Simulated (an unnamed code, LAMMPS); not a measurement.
# 71TiO2-29Al2O3 (mol %) with crystalline order left by the classical run (122 atoms): from LDA to hybrid functionals

What does exact exchange change in 71TiO2-29Al2O3 (mol %) with crystalline order left by the classical run (122 atoms)?

Main program and level: unnamed code; Kohn-Sham DFT, PBE, PAW (set soft_2), plane waves.

## (1) The structure

The cell holds 122 atoms: 24 Ti, 20 Al and 78 O. Cell: a = 11.191 Å, b = 11.191 Å, c = 11.191 Å, α = 90.0°, β = 90.0°, γ = 90.0°. 122 atoms (24 Ti, 20 Al, 78 O) placed at random at 3.34 g/cm³, melted at 4000 K for 10 ps at fixed volume with the Morse and Coulomb pair potential with partial charges (Pedone, Malavasi, Menziani, Cormack and Segre, J. Phys. Chem. B 110, 11780 (2006)). Quenched from 4000 K to 300 K at 6 K/ps and fixed volume, held 10 ps at zero pressure, then minimised at fixed cell.

What the set-up can't give: The quench rate of 6 K/ps is orders of magnitude faster than experiment, which tends to freeze in extra defects. The starting topology of bonds comes from the classical model, and needn't be the one that DFT or experiment would give. Only the Γ point is sampled, in a cell whose shortest periodic width is 11 Å.

## (2) The classical run that made the cell

A classical potential makes the cell.

This step: classical MD, Morse and Coulomb pair potential with partial charges (Pedone, Malavasi, Menziani, Cormack and Segre, J. Phys. Chem. B 110, 11780 (2006)) (LAMMPS 22 Jul 2025 - Update 4).

File in.lmp:

```
# melt-quench of Ti24Al20O78
units metal
atom_style charge
boundary p p p
region box block 0 11.3475 0 11.3475 0 11.3475
create_box 3 box
mass 1 47.8670   # Ti
mass 2 26.9815   # Al
mass 3 15.9990   # O
create_atoms 1 random 24 558146 NULL overlap 1.5 maxtry 2000
create_atoms 2 random 20 558153 NULL overlap 1.5 maxtry 2000
create_atoms 3 random 78 558160 NULL overlap 1.5 maxtry 2000
pair_style hybrid/overlay pedone 5.5 coul/long 8.0
pair_coeff * * coul/long
pair_coeff 1 3 pedone 0.024235 2.254703 2.708943 1   # Ti-O
pair_coeff 2 3 pedone 0.361581 1.900442 2.164818 0.9   # Al-O
pair_coeff 3 3 pedone 0.042395 1.379316 3.618701 22   # O-O
set type 1 charge 2.4
set type 2 charge 1.8
set type 3 charge -1.2
kspace_style pppm 1.0e-4
neigh_modify delay 0 every 1 check yes
thermo_style custom step time temp pe press density
thermo_modify norm yes
timestep 0.002
thermo 100
min_style cg
minimize 1e-4 1e-4 200 2000
reset_timestep 0
velocity all create 4000 558147 mom yes dist gaussian
fix lim all nve/limit 0.05
fix lan all langevin 4000 4000 0.2 558148 zero yes
thermo 500
run 1000 post no
# [... 10 lines left out ...]
thermo 1666
fix md all npt temp 300 300 0.2 iso 0 0 2
run 5000 post no
unfix md
thermo 100
min_style cg
minimize 0 1e-3 2000 20000
write_dump all custom glass.dump id type xs ys zs modify sort id
```

On the command line:

```
lmp -in in.lmp -log none -nocite
```

Numbers of over 12 decimals in the logs are rounded to 6 here.

The log of the run:

```text
LAMMPS (22 Jul 2025 - Update 4)
Created orthogonal box = (0 0 0) to (11.3475 11.3475 11.3475)
Created 24 atoms
Created 20 atoms
Created 78 atoms
PPPM initialization ...
  G vector (1/distance) = 0.37864035
  grid = 12 12 12
  estimated relative force accuracy = 7.7117015e-05
   Step          Time           Temp          PotEng         Press         Density
         0   0              0             -4.1059845      729710.94      3.3370121
        83   0.166          0             -14.542875      26720.422      3.3370121
Loop for 83 steps with 122 atoms
Minimization stats:
  Stopping criterion = energy tolerance
[... 37 lines left out ...]
    318206   636.412        333.72854     -14.68381      -3233.3473      3.4452022
    319333   638.666        306.50418     -14.684651      3228.5199      3.4787743
Loop for 5000 steps with 122 atoms
   Step          Time           Temp          PotEng         Press         Density
    319333   638.666        306.50418     -14.684654      3226.1006      3.4787743
    319354   638.708        306.50418     -14.724498      380.15317      3.4787743
Loop for 21 steps with 122 atoms
Minimization stats:
  Stopping criterion = linesearch alpha is zero
  Energy initial, next-to-last, final =
     -14.6846543098017  -14.7244984006299  -14.7244984006299
  Force two-norm initial, final = 14.470099 0.1834443
  Iterations, force evaluations = 21 71
```

## (3) Plane-wave single point

This run is the reference for what follows, at a cutoff of 420 eV.

File input.yaml:

```yaml
crystal:
  lattice:
    - [11.19122, 0.0, 0.0]
    - [0.0, 11.19122, 0.0]
    - [0.0, 0.0, 11.19122]
  atoms:
    - { symbol: Ti, position: [0.65461, 0.2458, 0.03459] }
    - { symbol: Ti, position: [0.00455, 0.90376, 0.35588] }
    - { symbol: Ti, position: [0.58685, 0.30479, 0.31329] }
    - { symbol: Ti, position: [0.85005, 0.47407, 0.61641] }
    - { symbol: Ti, position: [0.75256, 0.06411, 0.362] }
    - { symbol: Ti, position: [0.12878, 0.85713, 0.82766] }
    - { symbol: Ti, position: [0.37521, 0.89144, 0.49004] }
    - { symbol: Ti, position: [0.26393, 0.5962, 0.86439] }
    - { symbol: Ti, position: [0.95645, 0.29091, 0.10909] }
    - { symbol: Ti, position: [0.34406, 0.64791, 0.16625] }
    - { symbol: Ti, position: [0.01671, 0.15112, 0.88042] }
    - { symbol: Ti, position: [0.09739, 0.78005, 0.13681] }
    - { symbol: Ti, position: [0.14998, 0.41822, 0.51827] }
    - { symbol: Ti, position: [0.45888, 0.89956, 0.84228] }
    - { symbol: Ti, position: [0.3245, 0.18599, 0.91223] }
    - { symbol: Ti, position: [0.77862, 0.96558, 0.87158] }
    - { symbol: Ti, position: [0.11767, 0.1236, 0.55578] }
    - { symbol: Ti, position: [0.59284, 0.27847, 0.62712] }
    - { symbol: Ti, position: [0.82988, 0.15347, 0.65114] }
    - { symbol: Ti, position: [0.58635, 0.66919, 0.6768] }
    - { symbol: Ti, position: [0.88373, 0.82392, 0.6356] }
    - { symbol: Ti, position: [0.99239, 0.47081, 0.88848] }
    - { symbol: Ti, position: [0.61623, 0.61589, 0.06745] }
    - { symbol: Ti, position: [0.42349, 0.55125, 0.43584] }
    - { symbol: Al, position: [0.87786, 0.31384, 0.39408] }
    - { symbol: Al, position: [0.81262, 0.87318, 0.1515] }
    - { symbol: Al, position: [0.84379, 0.66953, 0.44483] }
    - { symbol: Al, position: [0.35061, 0.38624, 0.68531] }
    - { symbol: Al, position: [0.79306, 0.68284, 0.86995] }
    - { symbol: Al, position: [0.10449, 0.60353, 0.34881] }
    - { symbol: Al, position: [0.40056, 0.33635, 0.15104] }
    - { symbol: Al, position: [0.69785, 0.53101, 0.33704] }
    [... 84 atom lines left out ...]
    - { symbol: O, position: [0.09874, 0.7924, 0.97671] }
    - { symbol: O, position: [0.20169, 0.14027, 0.25181] }
    - { symbol: O, position: [0.0611, 0.01459, 0.45299] }
    - { symbol: O, position: [0.54342, 0.48407, 0.34373] }
    - { symbol: O, position: [0.49792, 0.75419, 0.77907] }
    - { symbol: O, position: [0.04484, 0.99281, 0.84899] }
kpoints:
  mp_grid: { grid: [1, 1, 1] }
hamiltonian:
  xc: pbe
scf:
  occupations: { method: fixed }
output:
  forces: true
  stress: true
  populations: true
  dos:
    method: { smearing: { sigma: 0.08 } }
    de: 0.1
    projected: { site_lists: { Al: [Al], O: [O], Ti: [Ti] } }
  eigenvalues: true
  write_density: true
  write_potential: true
  volumetric_format: npy
```

On the command line:

```
dft run input.yaml --threads 4 --pin off --max-ram 8192MiB --backend cpu --events-out ev --progress --plain --runs-dir out
```

The log of the run:

```text
Engine: dft, aarch64-unknown-linux-gnu
Pseudopotentials: kind: paw
Pseudopotential: Ti, paw, valence charge 12, recommended cutoff 420 eV (normal), Ti.paw
Pseudopotential: Al, paw, valence charge 3, recommended cutoff 420 eV (normal), Al.paw
Pseudopotential: O, paw, valence charge 6, recommended cutoff 420 eV (normal), O.paw
[... 5 lines on functional and potentials left out ...]
Crystal: 122 atoms, lattice volume = 1401.626 Å³
Basis set: ecut = 420 eV, 27369 PW (Γ), exchange–correlation on 150×150×150 points (8 copies of the dense FFT grid, shifted against one another)
Bands: 530, of which v1, the nominal top of the filled ones, is band 408 counted from 1 (407 counted from 0)
Symmetry: 1 space group operations
Space group: P1 (ITA 1), of the structure as read, at distance tolerance 1.1e-4 Å
k-points: 1
[... 7 lines on functional and potentials left out ...]
Initial density: superposition of atomic densities (neutral atoms: chi_scale 0, normalization atom), corrected by the library's trained network
Initial wavefunctions: pseudopotential atomic-orbital guess
Functional: x = pbe(κ = 0.804, μ = 0.219515), c = pbe(β = 0.066725)
SCF iter   1: F=—  HF=-115158.012443 eV  |F-HF|=—  |Δ(HF+E_count)|=         —  Δρ=4.31e-3  dr2=2.66e-1  ethr=1.77e-3  ⟨swp⟩=4.0  Hψ=1779  notcnv=0  defer=113
preconditioner: auto → Resta (q_TF=auto, 2.493 Å⁻¹)  ε∞=6.1  [insulator: Δε(μ)=2.499 eV  Ē_g=11.016 eV  n_scr=364 (ndim 8)  ℏωp=24.8 eV  f_vac=0.050  ε∞_Penn≈6.1]
SCF iter   2: F=—  HF=-115157.986197 eV  |F-HF|=—  |Δ(HF+E_count)|=   2.62e-2  Δρ=2.26e-3  dr2=5.25e-2  ethr=3.26e-5  ⟨swp⟩=2.0  Hψ=974  notcnv=0  defer=120
SCF iter   3: F=—  HF=-115157.986288 eV  |F-HF|=—  |Δ(HF+E_count)|=   9.07e-5  Δρ=1.17e-3  dr2=2.23e-2  ethr=6.43e-6  ⟨swp⟩=2.0  Hψ=816  notcnv=0  defer=120
SCF iter   4: F=—  HF=-115157.986032 eV  |F-HF|=—  |Δ(HF+E_count)|=   2.56e-4  Δρ=4.65e-4  dr2=4.36e-3  ethr=2.73e-6  ⟨swp⟩=2.0  Hψ=652  notcnv=0  defer=120
SCF iter   5: F=—  HF=-115157.985607 eV  |F-HF|=—  |Δ(HF+E_count)|=   4.25e-4  Δρ=2.14e-4  dr2=7.48e-4  ethr=5.34e-7  ⟨swp⟩=2.0  Hψ=815  notcnv=0  defer=120
SCF iter   6: F=—  HF=-115157.985562 eV  |F-HF|=—  |Δ(HF+E_count)|=   4.51e-5  Δρ=1.16e-4  dr2=2.09e-4  ethr=9.17e-8  ⟨swp⟩=2.0  Hψ=813  notcnv=0  defer=118
SCF iter   7: F=—  HF=-115157.985588 eV  |F-HF|=—  |Δ(HF+E_count)|=   2.60e-5  Δρ=5.59e-5  dr2=4.60e-5  ethr=2.56e-8  ⟨swp⟩=2.0  Hψ=813  notcnv=0  defer=118
SCF iter   8: F=—  HF=-115157.981324 eV  |F-HF|=—  |Δ(HF+E_count)|=   4.26e-3  Δρ=2.45e-5  dr2=8.25e-6  ethr=5.63e-9  ⟨swp⟩=2.0  Hψ=938  notcnv=0  defer=118
SCF iter   9: F=—  HF=-115157.981328 eV  |F-HF|=—  |Δ(HF+E_count)|=   3.90e-6  Δρ=1.24e-5  dr2=2.41e-6  ethr=1.01e-9  ⟨swp⟩=2.0  Hψ=671  notcnv=0  defer=118
SCF iter  10: F=—  HF=-115157.981329 eV  |F-HF|=—  |Δ(HF+E_count)|=   7.35e-7  Δρ=6.84e-6  dr2=7.49e-7  ethr=2.95e-10  ⟨swp⟩=2.0  Hψ=739  notcnv=0  defer=118
SCF iter  11: F=—  HF=-115157.981329 eV  |F-HF|=—  |Δ(HF+E_count)|=   7.72e-8  Δρ=2.91e-6  dr2=1.31e-7  ethr=9.17e-11  ⟨swp⟩=2.0  Hψ=795  notcnv=0  defer=118
SCF iter  12: F=-115157.981329 eV  HF=-115157.981329 eV  |F-HF|=9.56e-9  |Δ(HF+E_count)|=   4.45e-8  Δρ=1.62e-6  dr2=4.18e-8  ethr=1.23e-11  ⟨swp⟩=14.0  Hψ=3791  notcnv=0
SCF 1 converged in 12 iterations: F = -115157.981329 eV  dr2 = 4.18e-8
  greatest PAW one-centre occupation: 0.999 electrons in one spin orbital (limit 2), on the Ti atom at site 8 (counted from 0), in its partial waves of l = 0
SCF converged after 12 iterations
Free energy (F): -115157.981329 eV
Harris-Foulkes:  -115157.981329 eV  (|F-HF|=9.56e-9)
Internal energy: -115157.981329 eV  (E = F + TS)
E sigma→0 (E₀):  -115157.981329 eV
Fermi energy:    6.219803 eV
--- Per-component energies (eV) ---
  E_band       = -6215.144941
  E_kinetic    = 20885.314200
  E_local      = -60778.471584  (includes V_loc(G=0)·N_el)
  E_nonlocal   = 4021.627181
  E_hartree    = 23756.811055
  E_xc         = -8957.992841
  E_vxc        = -10938.414736  (∫ρ·V_xc dr)
  E_paw        = -46803.380171  (= ΣΔE_a)
  E_vpaw       = -6919.014464  (= ΣTr[D̂ρ^β])
  E_aug_tail   = 0.196562  (compensation charges beyond the density's cutoff)
  E_ewald      = -47282.085731
  E_smearing   = -0.000000  (= −TS)
  E_closure    = 0.000000  (closes the sum)
  Σ components = -115157.981329   (vs F -115157.981329, Δ=0.00e0)
--- Forces (eV/Å), atoms counted from 1 ---
  atom   1  Ti    -1.46410393     0.37105031    -0.55461230
  atom   2  Ti     0.18319125    -1.06839679     0.50617552
  atom   3  Ti     0.90379667    -0.35996323     0.15440050
  atom   4  Ti    -0.85179839    -0.63605535    -1.39512321
  atom   5  Ti     0.03976446     0.74121447     0.74753581
  atom   6  Ti     0.74776306    -0.45283232     0.10242170
  atom   7  Ti     0.41684404     0.27725367    -0.38960055
  atom   8  Ti    -0.41967599    -0.39574334     0.52561829
  atom   9  Ti    -0.17016037     1.31405054     0.07099720
  atom  10  Ti     0.27647780    -0.51247208    -0.37888107
  atom  11  Ti     0.28467765    -0.09562420     0.53127058
  atom  12  Ti     0.03749744     0.20492308    -0.16725478
  atom  13  Ti    -0.21813931     0.12811315     1.30921850
  atom  14  Ti    -0.14552011    -0.13807998    -0.39077216
[...]
atom 121  O     -0.73945788     0.34532565     0.63284838
  atom 122  O     -0.10943134     0.12547669     0.07171656
  max |Σ_I F_I| component: 1.62e-4 eV/Å
--- Stress (GPa, compression-positive) ---
        8.007751       0.236471       0.331485
        0.236473       8.505398      -0.939944
        0.331480      -0.939937       8.887794
  P = ⅓ Tr σ = 8.4670 GPa (84.670 kbar)
--- Band table (eV) ---
  k-point 0: bands = ["-50.5983", "-50.5507", "-50.5434", "-50.5261", [... 514 levels ...], "12.7743", "12.7920", "12.8286", "12.9136", "12.9380", "13.0834", "13.1847", "13.2405", "13.3259", "13.3575", "13.4505", "13.5335"]
--- Löwdin populations: 122 sites ---
  site symbol       q [e]
     0     Ti     10.6496
     1     Ti     10.6257
     2     Ti     10.5910
[...]
121      O      6.5723
  spilling = 0.004925 (of n_electrons = 816.000000)
```

The job ended after 34 s (4 threads of Arm Neoverse V2, shared host; peak memory 2.1 GiB; 2.2 min of CPU time).

Reading the cycles: dr2 is the Hartree energy of the density residual (eV), the measure of convergence; HF is the Harris–Foulkes estimate of the energy, which meets the free energy F at convergence.

Read from the output:

- free energy: -115157.9813 eV
- free energy per atom: -943.9179 eV/atom
- SCF cycles: 12
- pressure: 8.467 GPa
- r.m.s. force component: 0.6252 eV/Å
- longest force: 2.232 eV/Å
- Fermi energy: 6.22 eV
- gap (highest filled to lowest empty level): 2.459 eV
- spilling of the projection: 0.004925

The r.m.s. force component of 0.63 eV/Å and the pressure of 8.5 GPa set the scale for the differences below.

(Continued in part 2 of 3.)

[Logs are printed without paths, hosts, clocks, repeated set-up lines and the standing remarks that a program may print on its own settings, such as how far it seeks lower states.]

[Hosts, paths, dates, database ids (printed as entryN), source tags and the programs' standing remarks are cut or masked in the printed files.]
